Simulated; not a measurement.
# Lattice dynamics of ZrIr (Pm-3m), part 2 of 2

How does ZrIr (Pm-3m) vibrate, and is this structure a minimum?

DFT PBEsol, scalar-relativistic, plane waves, PAW; PAW set soft_1.

So far. Step 3 (Relaxing to small forces for the phonons): The forces vanish by symmetry and the pressure is 0.008 GPa, within the tolerances set. The cell now holds 17.43 Å³/atom. The relaxed cell has a = 3.267 Å (conventional setting).

## Step 4: Linear response at the zone centre

The zone centre comes first: it holds the modes that light can see, as far as symmetry allows. No field response is asked, since the mesh shows no gap.

Input file input.yaml:

```yaml
crystal:
  lattice:
    - [3.2669493626, 0.0, 0.0]
    - [0.0, 3.2669493626, 0.0]
    - [0.0, 0.0, 3.2669493626]
  atoms:
    - { symbol: Zr, position: [0.5, 0.5, 0.5] }
    - { symbol: Ir, position: [0.0, 0.0, 0.0] }
kpoints:
  mp_grid: { grid: [12, 12, 12] }
hamiltonian:
  xc: pbesol
  pseudopotentials: { kind: paw, paw: { folder: soft_1 }, xc_functional: pbe }
scf:
  occupations: { method: methfessel_paxton, width: 0.2 }
output:
  eigenvalues: true
phonons:
  method: dfpt
```

Started as:

```bash
$ dft run input.yaml --threads 4 --pin off --max-ram 10240MiB --backend cpu --events-out ev --progress --plain --runs-dir out
```

Numbers of over 12 decimals in the logs are rounded to 6 here.

The program printed:

```text
[...]
Crystal: 2 atoms, lattice volume = 34.868 Å³
Basis set: ecut = 420 eV, 691 PW (Γ), exchange–correlation on 48×48×48 points (8 copies of the dense FFT grid, shifted against one another)
Bands: 19, of which v1, the nominal top of the filled ones, is band 15 counted from 1 (14 counted from 0)
Symmetry: 48 space group operations
k-points: 196 of 1728 (irreducible under 8 space group operations, time reversal used)
[...]
SCF iter   1: F=—  HF=-15931.801090 eV  |F-HF|=—  |Δ(HF+E_count)|=         —  Δρ=1.30e-1  dr2=9.92e0  ethr=3.10e-3  ⟨swp⟩=4.2  Hψ=14605  notcnv=0
[...]
SCF iter  10: F=-15930.626617 eV  HF=-15930.626617 eV  |F-HF|=3.64e-12  |Δ(HF+E_count)|=  7.28e-12  S|Δr|=    0.00e0  Δρ=7.70e-9  dr2=2.86e-14  ethr=1.00e-12  ⟨swp⟩=5.0  Hψ=13624  notcnv=0
SCF 1 converged in 10 iterations: F = -15930.626617 eV  dr2 = 2.86e-14
[...]
DFPT response loops at Γ: preconditioner auto → Kerker (q_TF=auto, 2.646 Å⁻¹) (partly filled bands, converged f_vac=0.000); β = 1.00, the filter's whole step (`scf.mixing.beta` (0.50) is not read by the response loops under this deck's `scf.mixing.preconditioner`; to damp them name `kerker` or `kerker_dos`, under which they read `scf.mixing.beta`, and type it under 1.00, their step now; both keys bind the ground state too); Broyden in place of MSR1
SCF converged after 10 iterations
[...]
Free energy (F): -15930.626617 eV
[...]
Internal energy: -15930.624842 eV  (E = F + TS)
E sigma→0 (E₀):  -15930.626173 eV
Entropy (-TS):   -0.001775 eV (-0.888 meV/atom)
Fermi energy:    19.971467 eV
[...]
--- Band table (eV; the first three rows and the last of 196) ---
  k-point 0: bands = [... 11 lower, 17.4528, 17.4528, 17.4528, 21.3297, 21.3297, 24.4620, 24.4620, 24.4620]
  k-point 1: bands = [... 11 lower, 17.4361, 17.4361, 17.4925, 21.1572, 21.3889, 23.8913, 23.8913, 24.3620]
  k-point 2: bands = [... 11 lower, 17.3960, 17.3960, 17.6057, 20.6860, 21.5155, 22.8779, 22.8779, 24.0887]
  k-point 195: bands = [... 11 lower, 17.3712, 17.3712, 17.3712, 19.3325, 19.3325, 22.8807, 24.7595, 24.7595]
--- Phonons (Γ-DFPT): 2 representative perturbations + reference, on 196 of 1728 k-points (Σ response iterations 6) ---
  k mesh reduced under 8 symmetry operations, with k and −k counted as one. Each operation leaves every solved perturbation unchanged. A smaller set is not used because it would not reduce the number of displacements times k-points to solve
  ASR residual: 4.569e-5 → 0.000e0 eV/Å²; symmetrization residual: 2.508e-5 eV/Å²
  ASR residual per site (eV/Å²): 4.57e-5 5.19e-6
  Γ frequencies (cm⁻¹): 0.00 0.00 0.00 159.26 159.26 159.26
  non-analytic LO–TO correction: not included (Born effective charges unavailable; polar crystals: no LO–TO splitting at Γ)
```

Run time: 8.6 s. Hardware: 4 threads of Arm Neoverse V2, shared host; peak memory 0.66 GiB.

Numbers from this step:

| Quantity | Value |
| --- | --- |
| sum-rule residual before enforcement | 4.57e-5 eV/Å² |
| point group | m-3m |
| highest optical mode at the zone centre (no LO-TO term) | 159.3 cm⁻¹ |
| lowest optical zone-centre mode | 159.3 cm⁻¹ |

Patterns of degenerate modes are one choice out of their space. The modes at Γ (shares of kinetic energy by element, %):

| mode | frequency (cm⁻¹) | symmetry | Zr % | Ir % |
| --- | --- | --- | --- | --- |
| 1 | 0.0 | acoustic | 32 | 68 |
| 2 | 0.0 | acoustic | 32 | 68 |
| 3 | 0.0 | acoustic | 32 | 68 |
| 4 | 159.3 | T1u | 68 | 32 |
| 5 | 159.3 | T1u | 68 | 32 |
| 6 | 159.3 | T1u | 68 | 32 |

Displacements in mode 6 (159.3 cm⁻¹), the largest set to 1:
```
Zr1  0.00  0.00  1.00
Ir2  0.00  0.00 -0.47
```

Before it was imposed, the acoustic sum rule was missed by 4.6e-5 eV/Å². Small misses are needed for a sound result but don't prove that mesh and cutoff are converged. The lowest optical mode is real, 159 cm⁻¹.

## Step 5: The dispersion

Stability and thermal properties need the whole zone. Linear response on a 4×4×4 q mesh gives force constants as far as a supercell of that size would.

Edit input.yaml of step 4 so:

```diff
@@ -19 +19,8 @@
   method: dfpt
+  qmesh: [4, 4, 4]
+  temperatures: { t_max: 1000, t_step: 50 }
+  qpath:
+    path:
+      - [[0.0, 0.0, 0.0], [0.0, 0.5, 0.0], [0.5, 0.5, 0.0], [0.0, 0.0, 0.0], [0.5, 0.5, 0.5], [0.0, 0.5, 0.0]]
+      - [[0.5, 0.5, 0.5], [0.5, 0.5, 0.0]]
+    npoints: 10
```

The program printed:

```text
[...]
Crystal: 2 atoms, lattice volume = 34.868 Å³
Basis set: ecut = 420 eV, 691 PW (Γ), exchange–correlation on 48×48×48 points (8 copies of the dense FFT grid, shifted against one another)
Bands: 19, of which v1, the nominal top of the filled ones, is band 15 counted from 1 (14 counted from 0)
Symmetry: 48 space group operations
k-points: 84 of 1728
[...]
SCF iter   1: F=—  HF=-15931.801079 eV  |F-HF|=—  |Δ(HF+E_count)|=         —  Δρ=1.30e-1  dr2=9.92e0  ethr=3.10e-3  ⟨swp⟩=4.2  Hψ=6246  notcnv=0
[...]
SCF iter  10: F=-15930.626617 eV  HF=-15930.626617 eV  |F-HF|=5.46e-12  |Δ(HF+E_count)|=  5.46e-12  S|Δr|=    0.00e0  Δρ=8.09e-9  dr2=3.13e-14  ethr=1.00e-12  ⟨swp⟩=5.1  Hψ=5869  notcnv=0
SCF 1 converged in 10 iterations: F = -15930.626617 eV  dr2 = 3.13e-14
[...]
phonons: the bands overlap, so this run is a metal and interpolates without the dipole-dipole term. If the crystal is really an insulator or semiconductor, its LO-TO splitting is missing
NSCF: frozen V_eff on 84 k-points
[...]
DFPT response loops at q = (0, 0, 0) (fractional): preconditioner auto → Kerker (q_TF=auto, 2.646 Å⁻¹) (partly filled bands, converged f_vac=0.000); β = 1.00, the filter's whole step (`scf.mixing.beta` (0.50) is not read by the response loops under this deck's `scf.mixing.preconditioner`; to damp them name `kerker` or `kerker_dos`, under which they read `scf.mixing.beta`, and type it under 1.00, their step now; both keys bind the ground state too); Broyden in place of MSR1
[...]
SCF converged after 10 iterations
[...]
Free energy (F): -15930.626617 eV
[...]
Internal energy: -15930.624842 eV  (E = F + TS)
E sigma→0 (E₀):  -15930.626173 eV
Entropy (-TS):   -0.001775 eV (-0.888 meV/atom)
Fermi energy:    19.971467 eV
[...]
--- Band table (eV; the first three rows and the last of 84) ---
  k-point 0: bands = [... 11 lower, 17.4528, 17.4528, 17.4528, 21.3297, 21.3297, 24.4620, 24.4620, 24.4620]
  k-point 1: bands = [... 11 lower, 17.4361, 17.4361, 17.4925, 21.1572, 21.3889, 23.8913, 23.8913, 24.3620]
  k-point 2: bands = [... 11 lower, 17.3960, 17.3960, 17.6057, 20.6860, 21.5155, 22.8779, 22.8779, 24.0887]
  k-point 83: bands = [... 11 lower, 17.3712, 17.3712, 17.3712, 19.3325, 19.3325, 22.8807, 24.7595, 24.7595]
--- Phonons (Γ-DFPT): 2 representative perturbations + reference (Σ response iterations 6) ---
  ASR residual: 3.924e-5 → 0.000e0 eV/Å²; symmetrization residual: 2.809e-5 eV/Å²
  ASR residual per site (eV/Å²): 3.92e-5 7.52e-6
  Γ frequencies (cm⁻¹): 0.00 0.00 0.00 159.26 159.26 159.26
--- Phonons (arbitrary-q DFPT): 10 irreducible q on the 4×4×4 mesh ---
  q = [0.0000, 0.0000, 0.0000] (star 1, of the zone-centre solve; hermiticity 9.74e-6, symmetrization 7.65e-13): -0.00 0.00 0.00 159.26 159.26 159.26
  q = [0.0000, 0.0000, 0.2500] (star 6, 4 solved perturbations in 1848 linear systems a pass and spin channel, the states on 588 of 1728 k-point pairs; hermiticity 4.85e-6, symmetrization 1.36e-13): 48.53 48.53 72.56 147.08 147.08 168.39
[...]
q = [0.0000, 0.2500, -0.5000] (star 12, 6 solved perturbations on 588 of 1728 k-point pairs; hermiticity 1.62e-6, symmetrization 1.57e-14): -41.97 42.63 48.47 132.38 165.31 217.60
[...]
sum rule: each row above includes the acoustic sum rule's correction from the zone centre's row sums; it moved no ω² by more than (0.34 cm⁻¹)²
  mesh force constants: q→R imaginary residual 2.47e-18; ASR residual 3.924e-5 → 0.000e0 eV/Å²; symmetrization residual 5.329e-15 eV/Å²
  interpolated dispersion: 62 rows × 6 modes
  density of states and harmonic sums: on the 20×20×20 q-mesh, interpolated from the force constants of a 4×4×4 supercell (no non-analytic term)
  largest difference from the sums on the solved wave vectors: F 8.33e-2 eV, S 9.69e-5 and C_V 1.76e-5 eV/K
  zero-point energy: 0.036462 eV/cell   skipped modes (ω ≤ 0): 300, of them read as no rigid motion or as one in doubt: 297 (1.060e0 modes/cell left out, lowest -65.91 cm⁻¹)   left out of the sums: 1.77e-1 of the cell's modes: C_V's classical limit lies that fraction below 3 k_B per atom; for a crystal, a wire or a layer, F and S can be off by more, and a phonons.interpolated_qmesh denser along its periods is the remedy for the sampling
```

The job ended after 4.1 min (4 threads; peak memory 1.7 GiB).

Numbers from this step:

* sum-rule residual before enforcement: 3.92e-5 eV/Å²
* lowest frequency on the path: -65.86 cm⁻¹
* highest frequency on the path or at a solved wavevector: 229.4 cm⁻¹
* lowest mode on the q mesh (acoustic modes at Γ apart): -65.86 cm⁻¹

Frequencies (cm⁻¹) solved at each irreducible wavevector; negative means imaginary. Frequencies by wavevector, by row:

| q in reciprocal lattice units | star | mode 1 | mode 2 | mode 3 | mode 4 | mode 5 | mode 6 |
| --- | --- | --- | --- | --- | --- | --- | --- |
| 0 0 0 | 1 | 0 | 0 | 0 | 159.3 | 159.3 | 159.3 |
| 0 0 0.25 | 6 | 48.5 | 48.5 | 72.6 | 147.1 | 147.1 | 168.4 |
| 0 0 -0.5 | 3 | 61.1 | 61.1 | 93 | 122.7 | 122.7 | 229.4 |
| 0 0.25 0.25 | 12 | -22.1 | 49.6 | 55.8 | 137.2 | 165.7 | 175.1 |
| 0 0.25 -0.5 | 12 | -42 | 42.6 | 48.5 | 132.4 | 165.3 | 217.6 |
| 0 -0.5 -0.5 | 3 | -37.3 | -37.3 | -31 | 139.8 | 205.3 | 205.3 |
| 0.25 0.25 0.25 | 8 | -65.9 | -35 | -35 | 161.7 | 167.2 | 167.2 |
| 0.25 0.25 -0.5 | 12 | -50.4 | 26.1 | 50.9 | 158.3 | 162.3 | 209 |
| 0.25 -0.5 -0.5 | 6 | -44.6 | 42.3 | 42.3 | 164.7 | 202.2 | 202.2 |
| -0.5 -0.5 -0.5 | 1 | 45.9 | 45.9 | 45.9 | 202.5 | 202.5 | 202.5 |

Interpolated from a 4×4×4 q mesh. The phonon branches at the labelled points (cm⁻¹):

| point | branch 1 | branch 2 | branch 3 | branch 4 | branch 5 | branch 6 |
| --- | --- | --- | --- | --- | --- | --- |
| Γ | 0 | 0 | 0 | 159 | 159 | 159 |
| halfway | 48 | 48 | 73 | 147 | 147 | 168 |
| X | 61 | 61 | 93 | 123 | 123 | 229 |
| halfway | -42 | 43 | 48 | 132 | 165 | 218 |
| M | -37 | -37 | -31 | 140 | 205 | 205 |
| halfway | -22 | 50 | 56 | 137 | 166 | 175 |
| Γ | 0 | 0 | 0 | 159 | 159 | 159 |
| halfway | -66 | -35 | -35 | 162 | 167 | 167 |
| R | 46 | 46 | 46 | 202 | 202 | 202 |
| halfway | -50 | 26 | 51 | 158 | 162 | 209 |
| X | 61 | 61 | 93 | 123 | 123 | 229 |
| jump to R | 46 | 46 | 46 | 202 | 202 | 202 |
| halfway | -45 | 42 | 42 | 165 | 202 | 202 |
| M | -37 | -37 | -31 | 140 | 205 | 205 |

The phonon branches as a text plot (rows in cm⁻¹):

```
    223 |      *****                                  ****
    211 |           ****                           ***          *
    199 |     *       * **                  *******       ******
    186 |    *       *    ***              **     *        *
    174 |   *       *      ****          **        *        *
    162 |**                  * **********           *        *
    149 |  **     **          ***  *   *             **       *
    137 |    **     **********      ***               **       **
    125 |      *****                                   ***
    113 |
    100 |
     88 |     ****                                      **
     76 |   **                 *    *                  *
     63 |      ****           * *    **                 **
     51 |  ****    *       ****              ************ ***
     39 | **        *     *    *   *        **  **   ***  *  *
     26 | *       * **   * **   **         *     ****
     14 |*                       *          *                 *
      2 |                         **
    -11 |            **          *  *                      *
    -23 |          *  * * *******    **  **       *   *        *
    -35 |              ****            **  *                *  **
    -47 |           ***                            ***       **
    -60 |                               ***
         Γ      X      M          Γ            R        X|R     M
```

Tetrahedra on a 20×20×20 mesh, mean over bins of 5 cm-1. Interpolated from a 4×4×4 q mesh. Table of phonon density of states by wavenumber; read off at these points:

| wavenumber (cm⁻¹) | phonon density of states (1/cm⁻¹/cell) |
| --- | --- |
| -68 | 2.2e-4 |
| -58 | 0.00546 |
| -48 | 0.0286 |
| -42 | 0.0325 |
| -38 | 0.02 |
| -28 | 0.0197 |
| -22 | 0.0215 |
| -18 | 0.0161 |
| -8 | 0.0121 |
| 2 | 0.0122 |
| 12 | 0.0155 |
| 22 | 0.0270 |
| 32 | 0.0352 |
| 42 | 0.0438 |
| 48 | 0.0486 |
| 52 | 0.0347 |
| 62 | 0.00995 |
| 72 | 0.0155 |
| 88 | 0.00137 |
| 98 | 0 |
| 108 | 0 |
| 118 | 0 |
| 128 | 0.00941 |
| 138 | 0.0522 |
| 142 | 0.0561 |
| 148 | 0.0388 |
| 158 | 0.0368 |
| 168 | 0.0278 |
| 178 | 0.0251 |
| 188 | 0.0265 |
| 198 | 0.0353 |
| 202 | 0.0500 |
| 208 | 0.0255 |
| 218 | 0.0105 |
| 228 | 0.0023 |

The partial phonon density of states has structure finer than the step of the table below, so its rows give means over 10 cm⁻¹, whole bins alone (the curve runs from -75.2 to 245 cm⁻¹). Peaks (cm⁻¹: height): Ir -44.9: 0.0308, -18.8: 0.0231, 39.6: 0.0433, 73.9: 0.0140, 160.4: 0.00645; Zr 140.3: 0.0516, 160.4: 0.0371, 172.5: 0.0303, 184.6: 0.0327, 200.7: 0.0455.

Phonopy on the run's constants, 17x17x17 mesh, Gaussian sigma 2.3 cm-1. Interpolated from a 4×4×4 q mesh. Table of partial phonon density of states by wavenumber; means over each step; values in 1/cm⁻¹/cell:

| wavenumber (cm⁻¹) | Ir | Zr |
| --- | --- | --- |
| -70 | 4.8e-4 | 5.6e-5 |
| -60 | 0.00416 | 3.8e-4 |
| -50 | 0.0191 | 9.4e-4 |
| -40 | 0.0252 | 0.00129 |
| -30 | 0.0175 | 0.00195 |
| -20 | 0.0207 | 0.00278 |
| -10 | 0.0102 | 0.00118 |
| 0 | 0.00212 | 3.8e-4 |
| 10 | 0.0118 | 0.00122 |
| 20 | 0.0222 | 0.00230 |
| 30 | 0.0306 | 0.00296 |
| 40 | 0.0389 | 0.00400 |
| 50 | 0.0366 | 0.00396 |
| 60 | 0.0172 | 0.00172 |
| 70 | 0.0107 | 7.6e-4 |
| 80 | 0.00541 | 2.8e-4 |
| 90 | 9.7e-4 | 6.2e-5 |
| 100 | 2.3e-5 | 0 |
| 110 | 0 | 4.5e-7 |
| 120 | 2.8e-5 | 0.00130 |
| 130 | 0.00108 | 0.0186 |
| 140 | 0.00463 | 0.0456 |
| 150 | 0.00564 | 0.0340 |
| 160 | 0.00549 | 0.0308 |
| 170 | 0.00287 | 0.0244 |
| 180 | 0.00193 | 0.0231 |
| 190 | 0.00153 | 0.0244 |
| 200 | 0.00182 | 0.0403 |
| 210 | 9.6e-4 | 0.0206 |
| 220 | 2.1e-4 | 0.00884 |
| 230 | 1.6e-5 | 0.00177 |
| 240 | 0 | 1.0e-6 |

Second derivatives of the energy by pair, one row for each kind of neighbour of each atom listed. Each entry sums the pair over the periodic images of the supercell that the q mesh stands for, and in a polar crystal it holds the long-range dipole part too. Force constants by pair, by row:

| atom | neighbour | distance (Å) | third of the trace (eV/Å²) | along the pair's line (eV/Å²) |
| --- | --- | --- | --- | --- |
| Zr1 | itself | 0 | 9.149 | – |
| Zr1 | Ir | 2.829 | -0.5615 | -2.161 |
| Zr1 | Zr | 3.267 | -0.6245 | -2.149 |
| Zr1 | Zr | 4.62 | -0.0278 | -0.1014 |
| Zr1 | Ir | 5.418 | -0.0489 | -0.2342 |
| Zr1 | Zr | 5.659 | -0.0529 | -0.117 |
| Zr1 | Zr | 6.534 | 0.3116 | 0.8173 |
| Zr1 | Ir | 7.12 | -0.0087 | -0.056 |
| Zr1 | Zr | 7.305 | 0.0066 | 0.047 |
| Ir2 | itself | 0 | 2.169 | – |
| Ir2 | Zr | 2.829 | -0.5615 | -2.161 |
| Ir2 | Ir | 3.267 | 0.4868 | 0.0132 |
| Ir2 | Ir | 4.62 | 0.1037 | 0.227 |
| Ir2 | Zr | 5.418 | -0.0489 | -0.2342 |
| Ir2 | Ir | 5.659 | -0.0711 | -0.0922 |
| Ir2 | Ir | 6.534 | 0.2694 | 1.089 |
| Ir2 | Zr | 7.12 | -0.0087 | -0.056 |
| Ir2 | Ir | 7.305 | -0.0118 | -0.0253 |

Symmetry leaves 10 wavevectors to solve. The lowest mode among them, the acoustic zeros apart, lies at q = (0.25, 0.25, 0.25) and is imaginary, 65.9i cm⁻¹, so the energy falls along it.

## Step 6: Isotope substitution

An isotope changes the mass and not the force constants, so no new electronic calculation is needed; the shifts show which modes move this element.

The same force constants with the mass of Zr changed from 91.222 to 95.908 u (phonopy, no LO-TO term). Both lists are sorted by frequency; levels can cross, so a row need not hold one and the same mode. Modes under 3 cm⁻¹ are left out. Isotope shifts, by row:

| q | rank | natural mass (cm⁻¹) | changed mass (cm⁻¹) |
| --- | --- | --- | --- |
| 0 0 0 | 4 | 159.3 | 156.6 |
| 0 0 0 | 5 | 159.3 | 156.6 |
| 0 0 0 | 6 | 159.3 | 156.6 |
| 0 0 0.25 | 1 | 48.53 | 48.2 |
| 0 0 0.25 | 2 | 48.53 | 48.2 |
| 0 0 0.25 | 3 | 72.56 | 72.48 |
| 0 0 0.25 | 4 | 147.1 | 144.4 |
| 0 0 0.25 | 5 | 147.1 | 144.4 |
| 0 0 0.25 | 6 | 168.4 | 164.4 |
| 0 0 -0.5 | 1 | 61.14 | 61.14 |
| 0 0 -0.5 | 2 | 61.14 | 61.14 |
| 0 0 -0.5 | 3 | 93.02 | 93.02 |
| 0 0 -0.5 | 4 | 122.7 | 119.7 |
| 0 0 -0.5 | 5 | 122.7 | 119.7 |
| 0 0 -0.5 | 6 | 229.4 | 223.7 |
| 0 0.25 0.25 | 1 | -22.09 | -21.99 |
| 0 0.25 0.25 | 2 | 49.6 | 49.55 |
| 0 0.25 0.25 | 3 | 55.77 | 55.58 |
| 0 0.25 0.25 | 4 | 137.2 | 134.3 |
| 0 0.25 0.25 | 5 | 165.7 | 161.8 |
| 0 0.25 0.25 | 6 | 175.1 | 171.5 |

A mode of this element alone would shift by -2.47 %. The highest zone-centre frequency without the field goes from 159.3 to 156.6 cm⁻¹ (-1.7 %). The product of the frequency ratios over all optical modes at Γ is 0.951; the product rule, (m/m′)^(3k/2) (M′/M)^(3/2) with k = 1 such atoms and M the mass of the cell, gives 0.951.

## Step 7: Results

```yaml
space_group_after_relaxation_within_0p01_a: Pm-3m
volume_per_atom: 17.4 Å³
electronic_character: no gap on this mesh
highest_optical_mode_at_the_zone_centre_no_lo_to_term: 159 cm⁻¹
lowest_optical_zone_centre_mode: 159 cm⁻¹
lowest_mode_on_the_q_mesh_acoustic_modes_at_gamma_apart: -65.9 cm⁻¹
highest_frequency_on_the_path_or_at_a_solved_wavevector: 229 cm⁻¹
imaginary_modes_on_the_4x4x4_q_mesh: yes
```

**Reading.** Modes are clearly imaginary (beyond 10i cm⁻¹) at 6 of the 10 irreducible wavevectors, most at q = (0.25, 0.25, 0.25) (65.9i cm⁻¹), so this structure is not a minimum of the energy. The optical modes at Γ form one degenerate level at 159 cm⁻¹. The highest mode in this list at Γ, 159.3 cm⁻¹, has its largest share on Zr (68 % of the kinetic energy). With no gap, or one that is small against the smearing, the frequencies hang on the k mesh and the smearing, most of all near Kohn anomalies. The phonon runs are without spin polarisation, although the cell has an odd electron count. Spin-orbit coupling is left out, which can matter for the heavy elements here. The PAW files were made for PBE and serve the other functionals too. These are harmonic frequencies at zero temperature: anharmonic shifts, linewidths and thermal expansion are left out.

[Logs are printed without paths, hosts, clocks, repeated set-up lines and the standing remarks that a program may print on its own settings, such as how far it seeks lower states.]

[Hosts, paths, dates, database ids (printed as entryN), source tags and the programs' standing remarks are cut or masked in the printed files.]
